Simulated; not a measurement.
# Inequivalent k-points of a Γ-centred 12×12×2 mesh for 2H-MoTe₂

I have a plane-wave run on bulk MoTe₂, and its cost is close to proportional to the number of k-points at which the bands are actually solved. The program reduces the mesh by symmetry before it starts. If an atom in the input sat slightly off its site, some operations would be lost and the run could become dearer without any warning. So I want to know by hand how many inequivalent points this mesh should have.

The space group P6₃/mmc with six atoms in the cell is the 2H phase: two Te–Mo–Te layers, weakly bound to each other, stacked along a long c axis.

| quantity | symbol | value | unit | origin |
| --- | --- | --- | --- | --- |
| divisions along reciprocal vector 1 | n_1 | 12 | – | setting of the run |
| divisions along reciprocal vector 2 | n_2 | 12 | – | setting of the run |
| divisions along reciprocal vector 3 | n_3 | 2 | – | setting of the run |
| order of the point group | ∣P∣ | 24 | – | from the space group |
| order of the group acting on k (point group with k → −k added) | ∣G∣ | 24 | – | from the space group |
| mesh points with k ≡ −k | F(I) | 8 | – | 2 for each even division and 1 for each odd one, multiplied |

## Which points are the same

The Hamiltonian commutes with every operation of the space group, so for each point part R

E_n(Rk) = E_n(k)

The fractional translation in a screw axis or glide plane only changes the phase of a Bloch function, so the 6₃ axis counts as a plain sixfold axis. The crystal is non-magnetic, and time reversal gives

E_n(−k) = E_n(k)

The group G that acts on k is therefore the point group with inversion added. This crystal already has an inversion centre, so time reversal adds nothing and |G| stays at 24. Points that differ by a reciprocal-lattice vector are the same point, which I write as ≡.

## Rough division

The mesh has

N = n₁ n₂ n₃ = 12 × 12 × 2 = 288 points

If I treat every point as a general one, with 24 distinct images, the number of inequivalent points is

N/|G| = 288/24 = 12

No point can have more than 24 images, so this is a lower bound. Points on axes, mirror planes and some zone faces have fewer, and on a mesh with only two planes along c I expect many of those.

## Exact count

I count the pairs (R, k) with Rk ≡ k in two ways. Taken by operation, their number is Σ_R F(R), where F(R) is the number of mesh points that R leaves in place. Taken by point, a k that is fixed by s operations has |G|/s distinct images, each also fixed by s operations, so every set of equivalent points contributes |G| pairs. Hence Burnside's lemma:

N_irr = (1/|G|) Σ_R F(R)

This requires that G maps the mesh onto itself, which holds because the mesh is Γ-centred and n₁ = n₂.

To find F, I write k = (a/12, b/12, c/2), with a and b counted modulo 12 and c modulo 2, and take the two in-plane reciprocal vectors at 60°. An operation either keeps c or reverses it. With two divisions −c ≡ c, so the out-of-plane part never moves a point, and each in-plane count is simply doubled:

- Sixfold rotation, (a, b) → (−b, a + b): only a = b = 0 stays, so F = 1 × 2 = 2.
- Threefold rotation, (a, b) → (−a − b, a): this needs a ≡ b and 3a ≡ 0, which leaves Γ and the two K corners, so F = 3 × 2 = 6.
- Twofold rotation about c, (a, b) → (−a, −b): a and b are each 0 or 6, so F = 4 × 2 = 8.
- Vertical mirrors, (a, b) → (b, a) or (−b, −a), and those related to them by rotation: one line of 12 points stays in each plane, so F = 12 × 2 = 24.

The horizontal mirror fixes the whole mesh. Multiplying any operation by it leaves F unchanged, which is why the rows of the table come in pairs.

operations of G on this mesh, gathered by kind and by the number of mesh points that each leaves in place (from the rotation matrices in the basis of the cell: F counts the solutions of (Rᵀ − 1)k = integer vector on the mesh):

| kind of operation | number of operations | fixed points F of each | product |
| --- | --- | --- | --- |
| identity | 1 | 288 | 288 |
| mirror | 1 | 288 | 288 |
| mirror | 6 | 24 | 144 |
| twofold rotation | 6 | 24 | 144 |
| inversion | 1 | 8 | 8 |
| twofold rotation | 1 | 8 | 8 |
| sixfold rotoinversion | 2 | 6 | 12 |
| threefold rotation | 2 | 6 | 12 |
| sixfold rotation | 2 | 2 | 4 |
| threefold rotoinversion | 2 | 2 | 4 |

The last column adds up to

Σ_R F(R) = 288 + 288 + 144 + 144 + 8 + 8 + 12 + 12 + 4 + 4 = 912

and so

N_irr = 912/24 = 38

Divided by 24 row by row, the sum shows where the points come from. The identity gives 12, which is the rough estimate. The horizontal mirror gives another 12, the vertical mirrors 6, the twofold axes in the plane 6, and all the other operations together 2.

The saving against the full mesh is

N/N_irr = 288/38 = 7.58

which is a share of the ideal factor 24 of

η = 7.58/24 = 0.32

For the case in which the crystal loses all its point symmetry but stays non-magnetic, only k → −k is left. It fixes F(I) = 2 × 2 × 2 = 8 points, and the same lemma gives

N_TR = (N + F(I))/2 = (288 + 8)/2 = 148

A general displacement of one atom would thus make the run about four times as expensive. If magnetic order removed time reversal as well, all 288 points could be needed.

| step | symbol | value | unit |
| --- | --- | --- | --- |
| points in the mesh | N | 288 | – |
| rough estimate | N/∣G∣ | 12.0 | – |
| sum of the products | Σ_R F(R) | 912 | – |
| irreducible k-points | N_irr | 38 | – |
| saving against the full mesh | N/N_irr | 7.58 | – |
| share of the ideal saving that is reached | η | 0.32 | – |
| count with time reversal alone | N_TR | 148 | – |

## Against the program

| quantity | model | reference value | unit | model less reference |
| --- | --- | --- | --- | --- |
| irreducible k-points, against the number that the program reduced the mesh to | 38 | 38 (a) | – | 0 |
| rough estimate, against the same number | 12.0 | 38 (a) | – | −26.0 (−68 %) |

(a) Full calculation: unnamed code, DFT, PBE, plane waves, PAW; PAW set soft_1.

The reference is the number of points to which the program reduced the mesh. It is a count made from the crystal's symmetry, and the density functional has no part in it. My count and the program's start from the same symmetry, so the exact hit is a check of bookkeeping: the input geometry kept the symmetry that the count needs.

The rough division falls short by 26 points, and the table accounts for all of them. Nearly half are due to the horizontal mirror, which has nothing to do on a mesh whose only planes are k_z = 0 and the zone face.

## What this says about MoTe₂

The idle mirror goes back to the layered structure. A long c axis means a short reciprocal vector, and weak coupling between the layers means that most bands change less along it than in the plane, so a mesh for this crystal is naturally coarse in that direction. The price is half of the ideal saving. Refining only the in-plane mesh does not recover it: the terms of the identity and the horizontal mirror both grow as n₁², those of the vertical mirrors only as n₁, and the saving tends to 12 instead of 24.

It also limits what the hit proves. A trigonal crystal with Laue group −3m has no horizontal mirror, but its twelve operations act on these two planes exactly as the full hexagonal group does, and it would give 38 as well. The agreement therefore confirms the sixfold pattern within the planes of the mesh. For the horizontal mirror to show in the count, the mesh needs at least three divisions along c.

Run time: 6.4 s on 1 × NVIDIA H100 80GB HBM3 (shared by up to 3 runs) with 4 threads of AMD EPYC 7R13 (Zen 3), shared host (SCF and bands, PBE, Te2Mo, 6 atoms, k-mesh 12×12×2, cutoff 420 eV).

[Starting structures of one or more of these runs were taken from the Crystallography Open Database.]
